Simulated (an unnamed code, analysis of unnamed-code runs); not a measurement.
# Al2ZnS4 (Fd-3m): Zn_i (4-fold void), q = +2, part 2 of 2

Wanted: the geometry of Zn_i (4-fold void) at charge +2 in Al2ZnS4 (Fd-3m), and the states that it brings. We take a cell of 56 host atoms with 1 Zn put in.

unnamed code; plane-wave PAW DFT, PBEsol; relaxation and single points of a defect supercell at fixed charge in a uniform background.

So far: The starting structure; Geometry, PBEsol.

**3. Single point**

Level of this step: plane-wave PAW DFT, PBEsol; single point of a charged defect supercell on the structure relaxed with PBEsol; PAW set soft_1 (unnamed code).

The relaxed structure is kept and the sampling changed to a 2×2×2 shifted mesh. This run also reports how far each state near the gap is spread.

The sampling is now a 2×2×2 shifted mesh.

qp2.point/input.yaml

```yaml
crystal:
  checkpoint: "../qp2.relax_smeared.run"
  host: checkpoint
total_charge: 2
basis:
  ecutwfc: 420
  xc_grid: 2
hamiltonian:
  xc: pbesol
  pseudopotentials: { kind: paw, paw: { folder: soft_1 }, xc_functional: pbe }
kpoints:
  mp_grid: { grid: [2, 2, 2], shift: [0.5, 0.5, 0.5] }
scf:
  occupations: { method: fermi_dirac, width: 0.01 }
  max_iter: 80
output:
  forces: true
  eigenvalues: true
  charged_corrections:
    epsilon: 6.54
    static_epsilon: 11.03
    defect_position: [0.413281, 0.125, 0.336719]
  eigenstates: { localisation: true }
  populations: true
  band_densities: [{ bands: [v1, v1] }, { bands: [c1, c1] }]
  write_density: true
  write_potential: true
  volumetric_format: npy
checkpoint:
  read: "../qp2.relax_smeared.run"
  write: "../qp2.point.run"
  compress: false
  write_wavefunctions: false
  write_every: 100000
```

The run is started by

```bash
dft run input.yaml --threads 4 --pin off --max-ram 7536MiB --backend cpu --events-out ev --progress --plain --runs-dir out
```

Numbers of over 12 decimals in the logs are rounded to 6 here.

The program printed:

```text
[...]
crystal.checkpoint: the structure is that of <dir>, a `relax` run, at its step 6: its result, under pbesol at a charge of 2 e; 57 atoms read, 0 with a starting moment; crystal.structure_sha256 for this input is
[...]
Crystal: 57 atoms, lattice volume = 992.076 Å³
Basis set: ecut = 420 eV, 19381 PW (Γ), exchange–correlation on 144×144×144 points (8 copies of the dense FFT grid, shifted against one another)
Bands: 230, of which v1, the nominal top of the filled ones, is band 173 counted from 1 (172 counted from 0)
Symmetry: 1 space group operations
[...]
k-points: 4 of 8 (time reversal used)
[...]
Stability of the state it starts from, as read at its close in the unpolarized treatment: not read negative (Ritz values of 1 − χ₀K, real part plus size of imaginary part, from 1.1 to 1.4, by its mixing steps under no symmetry)
[...]
iter 1 solved again at ethr=1.30e-5 eV; its pass at ethr=3.10e-3 eV (dr2=4.52e-2 eV) is discarded
[...]
SCF iter   8: F=-66311.243615 eV  HF=-66311.243615 eV  |F-HF|=3.96e-8  |Δ(HF+E_count)|=   1.19e-7  Δρ=3.53e-6  dr2=8.45e-8  ethr=2.89e-11  ⟨swp⟩=18.5  Hψ=9280  notcnv=0
SCF 1 converged in 8 iterations: F = -66311.243615 eV  dr2 = 8.45e-8
[...]
SCF converged after 8 iterations
Free energy (F): -66311.243615 eV
[...]
Internal energy: -66311.243615 eV  (E = F + TS)
E sigma→0 (E₀):  -66311.243615 eV
Fermi energy:    7.341786 eV
[...]
--- Forces (eV/Å), atoms counted from 1 ---
  atom   1  Al     0.00008610    -0.01275211    -0.01292658
  atom   2  Al     0.00014610     0.01302853     0.01297168
  [... 8 atoms left out ...]
  atom  11  Al    -0.01308517     0.00001022     0.01306824
  [... 5 atoms left out ...]
  atom  17  Zn    -0.00756600     0.00796460    -0.00825843
  [... 5 atoms left out ...]
  atom  23  Zn     0.00811480    -0.00774717     0.00750072
  [... 1 atom left out ...]
  atom  25  S      0.00532820    -0.00512947     0.01086625
  [... 4 atoms left out ...]
  atom  30  S     -0.00498306     0.01131532    -0.00509452
  [... 2 atoms left out ...]
  atom  33  S      0.00510616    -0.01091643     0.00496451
  [... 3 atoms left out ...]
  atom  37  S     -0.00481037     0.00481622    -0.01157804
  [... 9 atoms left out ...]
  atom  47  S     -0.01073747     0.00526298    -0.00534859
  [... 5 atoms left out ...]
  atom  53  S      0.01164821    -0.00485991     0.00486029
  [... 3 atoms left out ...]
  atom  57  Zn    -0.00221025    -0.00053992     0.00190039
  max |Σ_I F_I| component: 1.10e-6 eV/Å
--- Charged-cell corrections in eV (Makov–Payne, q = +2.000 e, ε = 6.540 of the electrons, 11.030 with the ions) ---
[...]
E_corr1          = +1.252739  (monopole, q²α_M/2εL)
  F Makov-Payne    = n/a  (the rows are of the electrons' constant alone; dft place-levels tells what screens the charge)
[...]
--- Band table (eV) ---
[...]
[... further k-points left out ...]
--- Löwdin populations: 57 sites ---
  site symbol       q [e]
     0     Al      2.5440
     1     Al      2.5440
  [... 8 atoms left out ...]
    10     Al      2.5440
  [... 5 atoms left out ...]
    16     Zn     10.7030
  [... 5 atoms left out ...]
    22     Zn     10.7030
  [... 1 atom left out ...]
    24      S      6.5048
  [... 4 atoms left out ...]
    29      S      6.5043
  [... 2 atoms left out ...]
    32      S      6.5045
  [... 3 atoms left out ...]
    36      S      6.5039
  [... 9 atoms left out ...]
    46      S      6.5049
  [... 5 atoms left out ...]
    52      S      6.5038
  [... 3 atoms left out ...]
    56     Zn     10.7018
  spilling = 0.010020 (of n_electrons = 346.000000)
--- Band densities, each state counted as filled ---
  window                                       electrons  max residual (eV)  cut levels
  bands: [v1, v1]                               2.000000             3.0e-9           1
  bands: [c1, c1]                               2.000000             6.0e-5           0
```

It took 80 s on 4 threads of Arm Neoverse V1, shared host; peak memory 4 GiB.

Under PBEsol at a 2×2×2 shifted mesh the largest force component on this structure is 0.05 eV/Å.

States next to the filling edge at the first k-point, on the run's own zero (eigenstates.tsv). The participation number counts the atoms that a state is spread over, of 57; bands count from 0.

| spin | band | energy (eV) | occupation | participation | largest share on | share |
| --- | --- | --- | --- | --- | --- | --- |
| both | 167 | 5.914 | 2.00 | 34.1 | S28 | 0.06 |
| both | 168 | 6.183 | 2.00 | 34.1 | S28 | 0.05 |
| both | 169 | 6.197 | 2.00 | 35.0 | S44 | 0.05 |
| both | 170 | 6.213 | 2.00 | 30.1 | S32 | 0.08 |
| both | 171 | 6.319 | 2.00 | 41.2 | S26 | 0.04 |
| both | 172 | 6.342 | 2.00 | 41.3 | S32 | 0.04 |
| both | 173 | 8.451 | 0.00 | 15.4 | Zn57 | 0.21 |
| both | 174 | 9.126 | 0.00 | 42.5 | Al11 | 0.05 |
| both | 175 | 9.407 | 0.00 | 41.7 | Al2 | 0.04 |
| both | 176 | 9.611 | 0.00 | 35.6 | Zn57 | 0.09 |
| both | 177 | 9.911 | 0.00 | 33.1 | Zn17 | 0.08 |

Under PBEsol at the first k-point of a 2×2×2 shifted mesh, the highest filled state is spread over 41 of 57 atoms, and the lowest empty one, 2.11 eV above it, is spread over 15 of 57 atoms.

Valence electrons by atom (Löwdin), nearest atoms first, with the excess over far atoms of the same element, which can also hold differences between inequivalent host sites (the log counts sites from 0):

| atom | distance from the centre (Å) | electrons | excess |
| --- | --- | --- | --- |
| Zn57 | 0.53 | 10.702 | 0.015 |
| S47 | 2.17 | 6.505 | 0.093 |
| S25 | 2.17 | 6.505 | 0.093 |
| Zn17 | 2.52 | 10.703 | 0.017 |
| Zn23 | 2.52 | 10.703 | 0.017 |
| S33 | 2.57 | 6.504 | 0.092 |
| S30 | 2.59 | 6.504 | 0.092 |
| S37 | 2.93 | 6.504 | 0.092 |

Smooth density of the highest filled band in the ac plane at fractional y = 0.125, through the centre, with atoms of Al and S and Zn within 0.45 Å of it.

Ten steps, logarithmic in the rise over the least value, from '_' (0.00 × 1e-2 Å⁻³) to '@' (1.57 × 1e-2 Å⁻³), each cell a mean:
```
::--++**##**++--::--==++==--==++**%%%%##==..__..::::::::
--++**##@@@@%%**==::::--==++**####%%@@%%**--..______..::
==**####%%@@@@##++--__..==**%%@@%%**##%%**--..________::
==##%%%%**%%%%##++--....--**%%@@@@%%####++--..________::
==**%%@@%%****++======--::==**##%%%%##++==::........__..
::++**####++--::--++++++==::--==++++==--::::::::----::..
::::==++++==::::==**####**==....::::::....::--++******==
++--::::----==++****%%%%%%++::__________..--++**##%%%%##
**++::____--++**####++%%%%**--..________::==**%%####@@%%
**++::....--++**%%%%##****++--..________::++##@@@@######
==----==------++######**++--..__________..==##@@@@%%##++
..::==++++==::::==++++==--::....::----::..::++##%%%%**==
::==**####**==::..::--::......--==****++==::--++****++--
++****##%%%%**==..::--::__..--++**##%%%%**==::::--======
**%%%%++**##**==::--**++::--==******%%%%##**==..__..--++
**%%%%%%****++--::::++++::--++##%%##**##**++==--::..::==
==**####**++--::....::::....==**%%%%##**======++++++--::
..--==++==--::....::====--..::++**##**==::::==**####++--
::__..::::......--==******++----==++==--::--++##@@@@##++
--..________..--++**##%%%%##++--::::----==++**##@@@@@@**
--..________::==**##++##%%##**==::____--++##%%##**%%%%**
--..________::==##%%%%**##**++==::..__--++##%%@@######++
::..________..--**%%%%##**==----======::--++######**++==
..::::------....==******==::..--++****==::::==++++==--::
```
Columns run along a (10.0 Å), rows up along c (10.0 Å). Atoms in or near the plane, at fractional coordinates: Al at (0.38, 0.87), Al at (0.88, 0.37), Al at (0.12, 0.63), Al at (0.63, 0.12), S at (0.38, 0.12), S at (0.88, 0.61), S at (0.37, 0.63), S at (0.87, 0.13), S at (0.14, 0.87), S at (0.63, 0.37), S at (0.12, 0.38), S at (0.61, 0.88), Zn at (0.38, 0.37).

Smooth density of the lowest empty band in the ac plane at fractional y = 0.125, through the centre, with atoms of Al and S and Zn within 0.45 Å of it.

Values in units of 1e-2 Å⁻³, 13 rows by 16 columns, each cell a mean:
```
0.2 0.1 0.3 0.2 0.5 1.9 2.7 1.2 0.1 0.2 0.2 0.3 0.2 0.2 0.3 0.3
0.5 0.6 0.4 0.4 0.3 0.7 0.7 0.5 0.2 0.6 0.4 0.6 0.3 0.2 0.2 0.3
0.3 0.3 0.2 0.1 0.7 2.3 2.4 0.9 0.2 0.3 0.1 0.2 0.3 0.3 0.3 0.2
0.1 0.1 0.1 0.1 0.4 2.3 2.3 0.4 0.0 0.0 0.0 0.1 0.1 0.4 0.6 0.3
0.1 0.1 0.1 0.2 0.3 0.6 0.8 0.6 0.2 0.1 0.0 0.0 0.1 0.2 0.4 0.2
0.1 0.1 0.3 0.3 0.3 0.4 0.8 0.6 0.2 0.1 0.1 0.0 0.1 0.5 0.4 0.2
0.3 0.1 0.5 0.1 0.8 2.6 2.9 1.3 0.1 0.5 0.3 0.1 0.3 0.3 0.2 0.5
2.5 1.0 0.7 0.3 3.5 4.8 5.3 4.6 0.6 1.2 0.8 1.4 2.3 1.2 0.8 2.5
1.8 0.6 1.5 0.4 3.3 4.8 5.2 4.6 0.8 0.6 0.5 2.2 2.8 1.3 0.7 2.2
0.2 0.2 0.6 0.1 0.7 2.5 3.0 1.5 0.2 0.4 0.2 0.2 0.5 0.4 0.3 0.4
0.0 0.1 0.1 0.2 0.4 0.9 0.5 0.4 0.3 0.4 0.2 0.1 0.1 0.3 0.6 0.3
0.0 0.0 0.1 0.1 0.4 0.9 0.7 0.3 0.3 0.2 0.1 0.1 0.1 0.3 0.3 0.1
0.1 0.0 0.0 0.0 0.2 1.5 2.9 0.9 0.1 0.1 0.1 0.1 0.2 0.5 0.5 0.2
```
Columns run along a (10.0 Å), rows up along c (10.0 Å). Atoms in or near the plane, at fractional coordinates: Al at (0.38, 0.87), Al at (0.88, 0.37), Al at (0.12, 0.63), Al at (0.63, 0.12), S at (0.38, 0.12), S at (0.88, 0.61), S at (0.37, 0.63), S at (0.87, 0.13), S at (0.14, 0.87), S at (0.63, 0.37), S at (0.12, 0.38), S at (0.61, 0.88), Zn at (0.38, 0.37).

Valence density in the ac plane at fractional y = 0.125, through the centre, with atoms of Al and S and Zn within 0.45 Å of it. It is the smooth field of the valence electrons, not physical close to the nuclei.

Ten steps, logarithmic in the rise over the least value, from '0' (0 e/Å³) to '9' (26 e/Å³), each cell a mean:
```
0112211001111012232110000000
1223332110000123333210000000
1232233210000123323310000000
1232232210000123333310000000
0123332111000112222210000000
0112211011111000111110000000
0011111112221100000000112111
1100001123332100000001233322
1100001233233200000001232233
1100001233233100000001232232
1111101122332100000000133332
0111110011111100000000122221
1123221001211111122110011110
1233332113652112333221100001
2332232126994212322321100001
1233332125884112322321100001
1123221112332112333211111110
0011110011111001222110112110
0000000012221100111111123221
0000000123333211000112233321
0000000123223211000012332332
0000000123333211000012333331
0000000012332111111111122221
0000000011221101111100011110
```
Columns run along a (10.0 Å), rows up along c (10.0 Å). Atoms in or near the plane, at fractional coordinates: Al at (0.38, 0.87), Al at (0.88, 0.37), Al at (0.12, 0.63), Al at (0.63, 0.12), S at (0.38, 0.12), S at (0.88, 0.61), S at (0.37, 0.63), S at (0.87, 0.13), S at (0.14, 0.87), S at (0.63, 0.37), S at (0.12, 0.38), S at (0.61, 0.88), Zn at (0.38, 0.37).

**4. A twin run**

The first relaxation is repeated from another random start, with a change in its input.

qp2.try0/input.yaml

```yaml
crystal:
  lattice:
    - [9.97351626, 0.0, 0.0]
    - [0.0, 9.97351626, 0.0]
    - [0.0, 0.0, 9.97351626]
  atoms:
    - { symbol: Al, position: [0.375, 0.375, 0.625] }
    - { symbol: Al, position: [0.375, 0.875, 0.125] }
[... 8 atom lines left out ...]
    - { symbol: Al, position: [0.625, 0.125, 0.125] }
[... 3 atom lines left out ...]
    - { symbol: Al, position: [0.625, 0.375, 0.375] }
[... 1 atom line left out ...]
    - { symbol: Zn, position: [0.25, 0.25, 0.25] }
[... 5 atom lines left out ...]
    - { symbol: Zn, position: [0.5, 0.0, 0.5] }
[... 1 atom line left out ...]
    - { symbol: S, position: [0.38407402, 0.11592598, 0.11592598] }
[... 4 atom lines left out ...]
    - { symbol: S, position: [0.36592598, 0.86592598, 0.36592598] }
[... 2 atom lines left out ...]
    - { symbol: S, position: [0.38407402, 0.38407402, 0.38407402] }
[... 3 atom lines left out ...]
    - { symbol: S, position: [0.36592598, 0.13407402, 0.63407402] }
[... 9 atom lines left out ...]
    - { symbol: S, position: [0.63407402, 0.13407402, 0.36592598] }
[... 5 atom lines left out ...]
    - { symbol: S, position: [0.11592598, 0.11592598, 0.38407402] }
[... 3 atom lines left out ...]
    - { symbol: Zn, position: [0.413281, 0.125, 0.336719] }
  host:
    repeats: [1, 1, 1]
    atoms:
      - { symbol: Al, position: [0.375, 0.375, 0.625] }
      - { symbol: Al, position: [0.375, 0.875, 0.125] }
      # ... 54 more atoms of the perfect host
total_charge: 2
basis:
  ecutwfc: 420
  xc_grid: 2
hamiltonian:
  xc: pbesol
  pseudopotentials: { kind: paw, paw: { folder: soft_1 }, xc_functional: pbe }
kpoints:
  mp_grid: { grid: [1, 1, 1] }
scf:
  occupations: { method: cold, width: 0.1 }
  max_iter: 80
output:
  forces: true
  charged_corrections:
    epsilon: 6.54
    static_epsilon: 11.03
    defect_position: [0.413281, 0.125, 0.336719]
relax:
  f_tol: 0.01
  max_steps: 40
  random_displacement: { amplitude: 0.05, seed: 3751 }
```

The program printed:

```text
[...]
Crystal: 57 atoms, lattice volume = 992.076 Å³
Basis set: ecut = 420 eV, 19381 PW (Γ), exchange–correlation on 144×144×144 points (8 copies of the dense FFT grid, shifted against one another)
Bands: 230, of which v1, the nominal top of the filled ones, is band 173 counted from 1 (172 counted from 0)
Symmetry: 1 space group operations
k-points: 1
[...]
SCF iter   1: F=—  HF=-66316.320768 eV  |F-HF|=—  |Δ(HF+E_count)|=         —  Δρ=6.23e-2  dr2=2.92e1  ethr=3.10e-3  ⟨swp⟩=9.0  Hψ=1379  notcnv=0  defer=21
[...]
SCF iter  11: F=-66307.072120 eV  HF=-66307.072120 eV  |F-HF|=5.73e-8  |Δ(HF+E_count)|=   1.43e-6  S|Δr|=    0.00e0  Δρ=4.03e-6  dr2=1.37e-7  ethr=7.23e-10  ⟨swp⟩=5.0  Hψ=798  notcnv=0
SCF 1 converged in 11 iterations: F = -66307.072120 eV  dr2 = 1.37e-7
[...]
relax step   1: F+E_penalty+E_count = -66307.07212036 eV  Δ(F+E_penalty+E_count) = +0.000e0 eV  max|allowed force component| = 2.696e0 eV/Å  Δτ_max = 0.0000 Å  (11 SCF iters, dr2 threshold 2.50e-6 eV, accepted)
[...]
relax step   2: F+E_penalty+E_count = -66308.43647974 eV  Δ(F+E_penalty+E_count) = -1.364e0 eV  max|allowed force component| = 1.438e0 eV/Å  Δτ_max = 0.1301 Å  (6 SCF iters, dr2 threshold 1.00e-4 eV, accepted)
[...]
relax step   5: F+E_penalty+E_count = -66309.04691591 eV  Δ(F+E_penalty+E_count) = -1.453e-2 eV  max|allowed force component| = 1.792e-2 eV/Å  Δτ_max = 0.0745 Å  (6 SCF iters, dr2 threshold 2.72e-6 eV, accepted)
[...]
[... 4 atoms left out ...]
  atom  30  S      0.00060516    -0.00165937     0.00052908
  [... 2 atoms left out ...]
  atom  33  S     -0.00057808     0.00133868    -0.00082527
  [... 3 atoms left out ...]
  atom  37  S      0.00066038    -0.00052447     0.00146693
  [... 9 atoms left out ...]
  atom  47  S      0.00154804    -0.00049174     0.00031092
  [... 5 atoms left out ...]
  atom  53  S     -0.00130539     0.00089232    -0.00094819
[...]
atom  57  Zn    -0.00089120    -0.00008387     0.00117458
  max |Σ_I F_I| component: 1.14e-5 eV/Å
--- Charged-cell corrections in eV (Makov–Payne, q = +2.000 e, ε = 11.030) ---
[...]
E_corr1          = +0.742785  (monopole, q²α_M/2εL)
[...]
--- Band table (eV) ---
[...]
--- Relaxed structure (6 steps of the walk, 6 accepted, 0 SCFs on fresh bases) ---
  F+E_penalty+E_count = -66309.04718902 eV   max|allowed force component| = 1.879e-3 eV/Å
  atoms:
    - { symbol: Al, position: [0.375396, 0.378643, 0.627201] }
    - { symbol: Al, position: [0.375397, 0.871964, 0.120527] }
[...]
- { symbol: Al, position: [0.628756, 0.125297, 0.120536] }
[...]
- { symbol: Zn, position: [0.232605, 0.267992, 0.231329] }
[...]
- { symbol: Zn, position: [0.517969, -0.017369, 0.516698] }
    [... 1 atom left out ...]
    - { symbol: S, position: [0.382506, 0.118187, 0.120953] }
[...]
- { symbol: S, position: [0.368269, 0.872405, 0.366764] }
[...]
- { symbol: S, position: [0.382532, 0.378195, 0.381030] }
    [... 3 atoms left out ...]
    - { symbol: S, position: [0.368243, 0.132457, 0.626752] }
    [... 9 atoms left out ...]
    - { symbol: S, position: [0.628334, 0.132412, 0.366788] }
    [... 5 atoms left out ...]
    - { symbol: S, position: [0.122538, 0.118144, 0.381051] }
    [... 3 atoms left out ...]
    - { symbol: Zn, position: [0.375794, 0.125277, 0.373468] }
[key lines of the parts left out:]
SCF converged after 6 iterations
Free energy (F): -66309.047189 eV
Fermi energy:    7.323693 eV
```

Elapsed: 32 s, on 4 threads; peak memory 1 GiB.

What was changed: wide smearing. The energy stays within 0.1 meV, so this change doesn't matter here.

From the caveats of place-levels on the PBEsol run of this state at a 2×2×2 shifted mesh, each cut to its opening words:

- charge +2: it parts from the run at its places by a charge that spreads by about 2.4 Å along one vector (1.7 Å or more is wide), by its potential at epsilon 6.54, taken [...]
- charge +2: its displacements don't fall off away from the defect: farther atoms stand 0.054 Å off the host's places

**5. Outcome**

```
charge                                                                 : +2
total moment                                                           : none, the run has no spin polarisation
energy gained in the first finished relaxation of this state as set up : 2.07 eV, from the start as set up
largest displacement from the places given at the start                : 0.53 Å
neighbours of Zn57                                                     : Zn 2.46, Zn 2.46, S 2.52, S 2.52, S 2.52, S 2.53, S 2.53, S 2.53 Å
highest filled state at the first k-point                              : spread over 41 of 57 atoms
lowest empty state at the first k-point                                : 2.11 eV above it, spread over 15 of 57 atoms
```

What this shows: At charge +2 the cell relaxes by 2.07 eV from its start (a figure that depends in part on that start) in its first finished relaxation; after the last one (PBEsol) atoms stand up to 0.53 Å from the places given at the start; at the first k-point the highest filled state is spread over 41 of 57 atoms and the lowest empty one lies 2.11 eV above it. place-levels (PBEsol) holds charge +2 at 0 μB, and puts (+2/+1) at 1.48 eV above the valence top, with a gap of 2.37 eV. The energy fell by 2.071 eV from the randomly displaced start; against the sites as typed, Zn57 ends farthest off, by 0.53 Å, once the mean shift is taken out. Against a neutral run at the same places, place-levels reads the difference in charge as wide (2.42 Å where it is widest against the cell, wide from 1.73 Å); the carrier so read can be that of either run. Limits: PBEsol makes the gap too small and tends to spread out bound carriers.

[Logs are printed without paths, hosts, clocks, repeated set-up lines and the standing remarks that a program may print on its own settings, such as how far it seeks lower states.]

[Hosts, paths, dates, database ids (printed as entryN), source tags and the programs' standing remarks are cut or masked in the printed files.]

[A defect's name tells the site on which it was built; relaxed atoms can leave that site.]

[For some hosts the program warned that the k-mesh of the response run may be too coarse for force constants and the static dielectric constant; such warnings are not shown here.]
